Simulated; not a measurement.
# Angle-resolved view of the (100) face of bcc Rb (6-atom slab)

Aim: the bands that angle-resolved photoemission would see on the (100) face of bcc Rb (6-atom slab), and the vacuum level.

Program: an electronic-structure code. Level of theory: DFT, PBEsol, plane-wave PAW, default files, scalar-relativistic. Results are calculated unless marked as measured.

## (1) Set-up

The cell holds 6 atoms: 6 Rb. Its edges and angles: a = 5.605 Å, b = 5.605 Å, c = 30.012 Å, α = 90.0°, β = 90.0°, γ = 90.0°. It derives from Rb. How the cell was made: stoichiometric; both faces alike. Regions: L1, 1 atom (1 Rb); L2, 1 atom (1 Rb); L3, 1 atom (1 Rb); rest, 3 atoms (3 Rb). Vacuum lies along c.

As a file:

```cif
data_structure
_symmetry_space_group_name_H-M 'P 1'
_symmetry_Int_Tables_number 1
_cell_length_a 5.6050
_cell_length_b 5.6050
_cell_length_c 30.0125
_cell_angle_alpha 90.000
_cell_angle_beta 90.000
_cell_angle_gamma 90.000
_cell_volume 942.87
loop_
_atom_site_label
_atom_site_type_symbol
_atom_site_fract_x
_atom_site_fract_y
_atom_site_fract_z
_atom_site_occupancy
Rb1 Rb 0.00000 0.00000 0.73344 1
Rb2 Rb 0.50000 0.50000 0.64007 1
Rb3 Rb 0.00000 0.00000 0.54669 1
Rb4 Rb 0.50000 0.50000 0.45331 1
Rb5 Rb 0.00000 0.00000 0.35993 1
Rb6 Rb 0.50000 0.50000 0.26656 1
```

## (2) Relaxation

The cut or typed positions aren't at rest, and spectra shift with geometry, so the relaxation comes first. 2 atoms are held to stand for the bulk.

input.yaml reads:

```yaml
crystal:
  lattice:
    - [5.605, 0.0, 0.0]
    - [0.0, 5.605, 0.0]
    - [0.0, 0.0, 30.0125]
  atoms:
    - { symbol: Rb, position: [1.0, 1.0, 0.733444398] }
    - { symbol: Rb, position: [0.5, 0.5, 0.640066639] }
    - { symbol: Rb, position: [1.0, 1.0, 0.54668888] }
    - { symbol: Rb, position: [0.5, 0.5, 0.45331112] }
    - { symbol: Rb, position: [1.0, 1.0, 0.359933361] }
    - { symbol: Rb, position: [0.5, 0.5, 0.266555602] }
kpoints:
  mp_grid: { grid: [6, 6, 1] }
scf:
  occupations: { method: fermi_dirac, width: 0.05 }
  n_extra_bands: 8
hamiltonian:
  xc: pbesol
  pseudopotentials: { kind: paw }
output:
  forces: true
  write_potential: true
  volumetric_format: []
relax:
  f_tol: 0.03
  max_steps: 45
  constraints: [{ sites: [2, 3] }]
```

Started as:

```
$ dft run input.yaml --threads 4 --pin off --max-ram 10240MiB --backend cpu --events-out ev --progress --plain --runs-dir out
```

Numbers of over 12 decimals in the logs are rounded to 6 here.

The log of the run:

```text
scf.n_extra_bands = 8 over 27 filled bands (N_el = 54.0): the run solves 35 bands
Engine: dft, x86_64-unknown-linux-gnu
Pseudopotentials: kind: paw
Pseudopotential: Rb, paw, valence charge 9, recommended cutoff 420 eV (normal), Rb.paw
Functional definition: PBEsol
  exchange = pbesol_x
  correlation = pbesol_c
Crystal: 6 atoms, lattice volume = 942.873 Å³
Basis set: ecut = 420 eV, 18449 PW (Γ), exchange–correlation on 80×80×432 points (8 copies of the dense FFT grid, shifted against one another)
Bands: 35, of which v1, the nominal top of the filled ones, is band 27 counted from 1 (26 counted from 0)
Symmetry: 16 space group operations
Space group: P4/nmm (ITA 129), of the structure as read, at distance tolerance 9.8e-5 Å
k-points: 10 of 36
Non-local potential: Rb, projectors of the file, l = 0: 3, l = 1: 2, l = 2: 2
PAW form: soft (Blöchl's): semilocal exchange-correlation on the pseudo side does not see the compensation charge
PAW frozen core: Rb, regenerated for the run's functional, and the local potential with it (the file was generated under x = pbe(κ = 0.804, μ = 0.219515), c = pbe(β = 0.066725))
PAW one-centre angular grid: Rb, 110 points (default); XC on 64 Gauss nodes
Initial density: superposition of atomic densities (neutral atoms: chi_scale 0, normalization atom), corrected by the library's trained network
Initial wavefunctions: pseudopotential atomic-orbital guess
Functional: x = pbesol(κ = 0.804, μ = 0.123457), c = pbesol(β = 0.046)
SCF iter   1: F=—  HF=-19301.590009 eV  |F-HF|=—  |Δ(HF+E_count)|=         —  Δρ=6.66e-4  dr2=1.42e-1  ethr=1.77e-3  ⟨swp⟩=15.4  Hψ=2146  notcnv=0  defer=2
preconditioner: auto → LDOS  [metal: Δε(μ)=0.123 eV  Ē_g=1.728 eV  σ=0.050 eV  W_gap=0.45  n_scr=88 (ndim 8)  ℏωp=3.0 eV  f_vac=0.393  D(μ)=4.85/eV (n_scr^D=8)  β→1.0]
SCF iter   2: F=—  HF=-19301.584444 eV  |F-HF|=—  |Δ(HF+E_count)|=   5.56e-3  Δρ=2.06e-4  dr2=3.70e-3  ethr=2.63e-4  ⟨swp⟩=3.4  Hψ=530  notcnv=0
SCF iter   3: F=—  HF=-19301.584624 eV  |F-HF|=—  |Δ(HF+E_count)|=   1.80e-4  Δρ=8.13e-5  dr2=1.87e-4  ethr=6.86e-6  ⟨swp⟩=2.7  Hψ=586  notcnv=0
SCF iter   4: F=—  HF=-19301.584622 eV  |F-HF|=—  |Δ(HF+E_count)|=   2.03e-6  Δρ=3.54e-5  dr2=2.28e-5  ethr=3.46e-7  ⟨swp⟩=2.0  Hψ=555  notcnv=0
iter 5 did not close the SCF: its close was put off for the readings that it lacked (scf_convergence_deferred on its scf_iter line)
SCF iter   5: F=-19301.584622 eV  HF=-19301.584623 eV  |F-HF|=5.47e-7  |Δ(HF+E_count)|=   4.54e-7  Δρ=7.54e-6  dr2=1.33e-6  ethr=4.21e-8  ⟨swp⟩=2.0  Hψ=561  notcnv=0
SCF iter   6: F=-19301.584623 eV  HF=-19301.584623 eV  |F-HF|=2.38e-8  |Δ(HF+E_count)|=   8.99e-9  Δρ=1.30e-6  dr2=7.44e-8  ethr=2.47e-9  ⟨swp⟩=11.2  Hψ=3301  notcnv=0
SCF 1 converged in 6 iterations: F = -19301.584623 eV  dr2 = 7.44e-8
  greatest PAW one-centre occupation: 0.975 electrons in one spin orbital (limit 2), on the Rb atom at site 3 (counted from 0), in its partial waves of l = 0
relax step   1: F+E_penalty+E_count = -19301.58462251 eV  Δ(F+E_penalty+E_count) = +0.000e0 eV  max|allowed force component| = 1.577e-2 eV/Å  Δτ_max = 0.0000 Å  (6 SCF iters, dr2 threshold 2.25e-5 eV, accepted)
Initial density: handed on by an earlier stage of this run
Initial wavefunctions: those handed on with the density
iter 1 solved again at ethr=1.38e-10 eV; its pass at ethr=3.10e-3 eV (dr2=7.44e-8 eV) is discarded
SCF iter   1: F=—  HF=-19301.584624 eV  |F-HF|=—  |Δ(HF+E_count)|=         —  Δρ=1.30e-6  dr2=7.45e-8  ethr=1.38e-10  ⟨swp⟩=1.0  Hψ=940  notcnv=0
preconditioner: auto → LDOS  [metal: Δε(μ)=0.116 eV  Ē_g=1.718 eV  σ=0.050 eV  W_gap=0.45  n_scr=88 (ndim 8)  ℏωp=3.0 eV  f_vac=0.392  D(μ)=4.82/eV (n_scr^D=8)  β→1.0]
SCF iter   2: F=-19301.584623 eV  HF=-19301.584623 eV  |F-HF|=3.58e-9  |Δ(HF+E_count)|=   1.74e-6  Δρ=7.23e-7  dr2=1.12e-8  ethr=1.38e-10  ⟨swp⟩=10.2  Hψ=2221  notcnv=0
SCF 2 converged in 2 iterations: F = -19301.584623 eV  dr2 = 1.12e-8
relax step   2: F+E_penalty+E_count = -19301.58462255 eV  Δ(F+E_penalty+E_count) = -3.759e-8 eV  max|allowed force component| = 1.576e-2 eV/Å  Δτ_max = 0.0000 Å  (2 SCF iters, accepted)
NSCF: frozen V_eff on 10 k-points
the band table was solved once a step of the walk had ended and its energy, with any forces and stress, was formed, with the checks that follow a solve (1969 applications of the Hamiltonian). They found nothing against the state; the energy, forces and stress were not computed again (output.eigenvalues in the input reference)
WARN: The output density's exchange-correlation potential varies sharply where the density is thin. Do not read a vacuum level from v_tot or v_xc, or from such a field of the output density. On a cell that repeats whose density bears no net charge and no dipole along the vacuum's axis use v_es (v_loc + v_h of the components); under efield.dipole_correction with no amplitude use v_es + v_field, which holds any externa [...]
SCF converged after 2 iterations
Free energy (F): -19301.584623 eV
Harris-Foulkes:  -19301.584623 eV  (|F-HF|=3.58e-9)
Internal energy: -19301.544340 eV  (E = F + TS)
E sigma→0 (E₀):  -19301.564481 eV
Entropy (-TS):   -0.040283 eV (-6.714 meV/atom)
Fermi energy:    0.227917 eV
--- Per-component energies (eV) ---
  E_band       = -807.649330
  E_kinetic    = 1144.309944
  E_local      = -12580.483325  (includes V_loc(G=0)·N_el)
  E_nonlocal   = 1050.767354
  E_hartree    = 5305.553981
  E_xc         = -765.747137
  E_vxc        = -804.587966  (∫ρ·V_xc dr)
  E_paw        = -15415.640229  (= ΣΔE_a)
  E_vpaw       = -228.765275  (= ΣTr[D̂ρ^β])
  E_aug_tail   = -0.000007  (compensation charges beyond the density's cutoff)
  E_ewald      = 1958.953054
  E_core_change = 0.742024  (= ΣΔE_core)
  E_smearing   = -0.040283  (= −TS)
  E_closure    = -0.000000  (closes the sum)
  Σ components = -19301.584623   (vs F -19301.584623, Δ=0.00e0)
--- Forces (eV/Å), atoms counted from 1 ---
  atom   1  Rb    -0.00000000     0.00000000    -0.00629970
  atom   2  Rb     0.00000000     0.00000000    -0.01576254
  atom   3  Rb     0.00000000     0.00000000     0.01502197
  atom   4  Rb     0.00000000     0.00000000    -0.01502197
  atom   5  Rb     0.00000000     0.00000000     0.01576254
  atom   6  Rb    -0.00000000     0.00000000     0.00629970
  max |Σ_I F_I| component: 1.73e-18 eV/Å
--- Band table (eV; the first three rows and the last of 10) ---
  k-point 0: bands = [... 23 lower, -12.6415, -1.6694, -1.3301, -0.8050, -0.1415, 0.5237, 1.1146, 1.5626, ... 4 higher]
  k-point 1: bands = [... 23 lower, -12.6430, -1.5031, -1.1708, -0.6569, -0.0070, 0.6457, 1.2143, 1.3642, ... 4 higher]
  k-point 2: bands = [... 23 lower, -12.6442, -1.0238, -0.7131, -0.2371, 0.3543, 0.5923, 0.7913, 1.0417, ... 4 higher]
  k-point 9: bands = [... 23 lower, -12.6464, 0.5887, 0.5887, 0.9512, 0.9512, 1.0787, 1.0787, 1.2128, ... 4 higher]
--- Relaxed structure (2 steps of the walk, 2 accepted, 0 SCFs on fresh bases) ---
  F+E_penalty+E_count = -19301.58462255 eV   max|allowed force component| = 1.576e-2 eV/Å
  atoms:
    - { symbol: Rb, position: [1.0, 1.0, 0.733444398] }
    - { symbol: Rb, position: [0.5, 0.5, 0.640066639] }
    - { symbol: Rb, position: [1.0, 1.0, 0.54668888] }
    - { symbol: Rb, position: [0.5, 0.5, 0.45331112] }
    - { symbol: Rb, position: [1.0, 1.0, 0.359933361] }
    - { symbol: Rb, position: [0.5, 0.5, 0.266556] }
```

Elapsed: 21 s, on 4 threads of Intel Xeon at 2.70GHz, shared host; peak memory 1.3 GiB.

No atom moved by 0.005 Å in the relaxation.

Numbers from this step:

| Property | Result |
| --- | --- |
| free energy | -19301.5846 eV |
| energy at zero smearing | -19301.5645 eV |
| smearing term TS | 0.04028 eV |
| Fermi energy | 0.2279 eV |
| symmetry operations | 16 |
| work function, upper face | 2.142 eV |
| work function, lower face | 2.142 eV |

## (3) Bands by layer

The main run: bands along the zone's path, each state's share in the top and middle regions, the DOS and the planar potential.

input.yaml, the sections that differ from step 2:

```yaml
kpoints:
  mp_grid: { grid: [8, 8, 1] }
scf:
  occupations: { method: fermi_dirac, width: 0.05 }
  n_extra_bands: 28
output:
  forces: true
  write_potential: true
  volumetric_format: []
  efg: { contact_densities: true }
  dos:
    projected: true
    de: 0.05
    e_range: [-30, 12]
    method: { smearing: { sigma: 0.15, scheme: gaussian } }
  eigenstates:
    kpoints:
      - [0.5, 0.5, 0.0]
      - [0.475, 0.475, 0.0]
      - [0.45, 0.45, 0.0]
      - [0.425, 0.425, 0.0]
      - [0.4, 0.4, 0.0]
      - [0.375, 0.375, 0.0]
      # [... 40 more points ...]
      - [0.5, 0.42857143, 0.0]
      - [0.5, 0.46428571, 0.0]
    e_range: [-8.0, 4.0]
    unfold:
      supercell_matrix: [[1, 0, 0], [0, 1, 0], [0, 0, 1]]
      layers:
        axis: 3
        edges: [0.133278, 0.313244, 0.453311, 0.546689, 0.686756, 0.866722]
# crystal, hamiltonian: as in step 2
# relax: removed
```

The log of the run:

```text
[...]
Rb: output.efg is read without spin–orbit coupling, which moves field gradients at and beside such atoms by some per cent and up to a factor of two; PAW files take it under magnetization.noncollinear and magnetization.spin_orbit
[...]
Crystal: 6 atoms, lattice volume = 942.873 Å³
Basis set: ecut = 420 eV, 18449 PW (Γ), exchange–correlation on 80×80×432 points (8 copies of the dense FFT grid, shifted against one another)
Bands: 55, of which v1, the nominal top of the filled ones, is band 27 counted from 1 (26 counted from 0)
Symmetry: 16 space group operations
[...]
k-points: 15 of 64
[...]
SCF iter   1: F=—  HF=-19301.581657 eV  |F-HF|=—  |Δ(HF+E_count)|=         —  Δρ=7.16e-4  dr2=1.98e-1  ethr=1.77e-3  ⟨swp⟩=10.8  Hψ=5138  notcnv=0  defer=114
[...]
SCF iter   6: F=-19301.572461 eV  HF=-19301.572461 eV  |F-HF|=2.68e-8  |Δ(HF+E_count)|=   7.18e-8  Δρ=2.22e-6  dr2=9.11e-8  ethr=1.85e-10  ⟨swp⟩=23.2  Hψ=8406  notcnv=0
SCF 1 converged in 6 iterations: F = -19301.572461 eV  dr2 = 9.11e-8
[...]
NSCF: frozen V_eff on 48 k-points
[...]
SCF converged after 6 iterations
Free energy (F): -19301.572461 eV
[...]
Internal energy: -19301.526097 eV  (E = F + TS)
E sigma→0 (E₀):  -19301.549279 eV
Entropy (-TS):   -0.046364 eV (-7.727 meV/atom)
Fermi energy:    0.233149 eV
[...]
--- Forces (eV/Å), atoms counted from 1 ---
  atom   1  Rb     0.00000000     0.00000000     0.00482425
  atom   2  Rb     0.00000000     0.00000000    -0.00986741
  atom   3  Rb    -0.00000000     0.00000000     0.01036475
  atom   4  Rb    -0.00000000     0.00000000    -0.01036475
  atom   5  Rb     0.00000000     0.00000000     0.00986741
  atom   6  Rb     0.00000000     0.00000000    -0.00482425
  max |Σ_I F_I| component: 2.02e-28 eV/Å
--- PAW observables at the nuclei: V_zz in 10²¹ V/m², potentials from the cell's mean, atoms counted from 1 ---
  atom   1  Rb V_zz =    +0.963161   η = 0.0000   by run symmetry: allowed
            electrostatic potential = -5296.443194 V   contact ρ = 361354.009622 e/Å³
  atom   2  Rb V_zz =    -0.107053   η = 0.0000   by run symmetry: allowed
            electrostatic potential = -5296.783593 V   contact ρ = 361353.898571 e/Å³
  atom   3  Rb V_zz =    -0.135014   η = 0.0000   by run symmetry: allowed
            electrostatic potential = -5296.756261 V   contact ρ = 361354.227474 e/Å³
  atom   4  Rb V_zz =    -0.135014   η = 0.0000   by run symmetry: allowed
            electrostatic potential = -5296.756261 V   contact ρ = 361354.227474 e/Å³
  atom   5  Rb V_zz =    -0.107053   η = 0.0000   by run symmetry: allowed
            electrostatic potential = -5296.783593 V   contact ρ = 361353.898571 e/Å³
  atom   6  Rb V_zz =    +0.963161   η = 0.0000   by run symmetry: allowed
            electrostatic potential = -5296.443194 V   contact ρ = 361354.009622 e/Å³
--- Band table (eV; the first three rows and the last of 15) ---
  k-point 0: bands = [... 23 lower, -12.6697, -1.6906, -1.3458, -0.8120, -0.1493, 0.5163, 1.1040, 1.5409, ... 24 higher]
  k-point 1: bands = [... 23 lower, -12.6717, -1.5966, -1.2558, -0.7283, -0.0729, 0.5859, 1.1637, 1.4414, ... 24 higher]
  k-point 2: bands = [... 23 lower, -12.6705, -1.3211, -0.9923, -0.4848, 0.1447, 0.7789, 0.9908, 1.2433, ... 24 higher]
  k-point 14: bands = [... 23 lower, -12.6732, 0.5674, 0.5674, 0.9348, 0.9348, 1.0562, 1.0562, 1.1930, ... 24 higher]
```

Wall time 51 s (4 threads); peak memory 2.3 GiB; 3.3 min of CPU time.

Reading the cycles: dr2 is the Hartree energy of the density residual (eV), the measure of convergence; HF is the Harris–Foulkes estimate of the energy, which meets the free energy F at convergence.

Numbers from this step:

| Quantity | Value |
| --- | --- |
| free energy | -19301.5725 eV |
| energy at zero smearing | -19301.5493 eV |
| smearing term TS | 0.04636 eV |
| Fermi energy | 0.2331 eV |
| zero of energy | Fermi level |
| share of occupied states in no projected shell | 0.0036 of the occupied states in the window |
| DOS at the Fermi level | 5.502 states/eV/cell |
| work function, upper face | 2.156 eV |
| work function, lower face | 2.156 eV |

A(k,E), total over k along the path and E. Zero: Fermi level.

Values in eV⁻¹, 12 rows by 16 columns, each cell a mean:
```
 3.9  4.9  4.6  5.0  7.1  9.9 11.3 11.1  9.9  8.8  8.0  7.4  5.7  5.2  5.1  4.0
 7.0  6.2  6.5  7.3  6.8  5.4  4.3  4.6  5.4  6.0  6.4  6.8  7.5  6.8  6.3  7.0
 8.0  8.1  7.1  6.2  5.3  4.6  4.3  4.4  4.8  4.3  4.0  4.0  4.5  6.1  7.9  8.1
 5.3  4.6  3.5  2.6  2.1  1.9  1.9  1.9  2.2  3.3  3.6  3.5  3.7  4.2  4.9  5.3
 0.7  1.4  2.1  2.0  1.8  1.7  1.6  1.7  1.8  2.0  3.0  3.5  3.2  2.3  1.2  0.7
 0.2  0.2  0.4  1.2  1.8  1.9  2.0  2.0  1.9  1.5  0.7  0.4  0.4  0.3  0.2  0.2
 0.1  0.1  0.1  0.2  0.3  0.4  0.5  0.5  0.3  0.2  0.2  0.1  0.1  0.1  0.1  0.1
 0.1  0.1  0.1  0.1  0.1  0.1  0.1  0.1  0.1  0.1  0.1  0.1  0.1  0.1  0.1  0.1
 0.0  0.0  0.1  0.1  0.1  0.1  0.1  0.1  0.1  0.1  0.1  0.1  0.1  0.1  0.0  0.0
 0.0  0.0  0.0  0.0  0.0  0.0  0.0  0.0  0.0  0.0  0.0  0.0  0.0  0.0  0.0  0.0
 0.0  0.0  0.0  0.0  0.0  0.0  0.0  0.0  0.0  0.0  0.0  0.0  0.0  0.0  0.0  0.0
 0.0  0.0  0.0  0.0  0.0  0.0  0.0  0.0  0.0  0.0  0.0  0.0  0.0  0.0  0.0  0.0
```
Columns: k along the path (Å⁻¹) from 0 to 1.91; rows upwards: E (eV) from -7.7 to 3.7.

A(k,E), top over k along the path and E. Zero: Fermi level.

Ten even steps from '_' (0.00 eV⁻¹) to '@' (2.43 eV⁻¹), each cell a mean:
```
----==----==++++++**##**++**####****++====================--
--====****++++++****++++++++****######******++======++====--
@@@@##**++******++==----::------========++++**####**++##@@@@
************++====--------------==========--====++**####****
**####**++++++==========--======----------------====++******
**++======----::::............::::------------------====++**
::::::::::::......................::::::::::------------::::
____..................................::--------::::....____
________........................................____________
______________........................______________________
____________________..........______________________________
____________________________________________________________
____________________________________________________________
____________________________________________________________
____________________________________________________________
____________________________________________________________
____________________________________________________________
____________________________________________________________
____________________________________________________________
____________________________________________________________
____________________________________________________________
____________________________________________________________
```
Columns: k along the path (Å⁻¹) from 0 to 1.91; rows upwards: E (eV) from -7.7 to 3.7.

A(k,E), middle over k along the path and E. Zero: Fermi level.

Ten even steps from '_' (0.00 eV⁻¹) to '@' (2.07 eV⁻¹), each cell a mean:
```
..::::::........==**%%@@@@@@##++======------::::..::::::::..
::::......::::--==++**%%%%%%%%%%%%####**++++--::........::::
----::::::--========--::::::::------====++++++++==----::----
------==++++====--::::::::::::::::::::::::::--==++++====----
++++****++======----::::::::::::::::::::::::::----++****++++
##**++========--::::::......::::--::::::........::::--++####
====----::........................::::::::::::::--------====
....::..........__________________....----------------::....
______..................__..............::--::::....________
__________..............................____________________
________________..................__________________________
____________________________________________________________
____________________________________________________________
____________________________________________________________
____________________________________________________________
____________________________________________________________
____________________________________________________________
____________________________________________________________
____________________________________________________________
____________________________________________________________
____________________________________________________________
____________________________________________________________
```
Columns: k along the path (Å⁻¹) from 0 to 1.91; rows upwards: E (eV) from -7.7 to 3.7.

[end of part 1 of 2]

[Logs are printed without paths, hosts, clocks, repeated set-up lines and the standing remarks that a program may print on its own settings, such as how far it seeks lower states.]

[Hosts, paths, dates, database ids (printed as entryN), source tags and the programs' standing remarks are cut or masked in the printed files.]

[Maps of the electrostatic potential energy from the program leave out the sawtooth potential of an applied field or a dipole correction, so their vacuum need not be flat; work functions include it.]
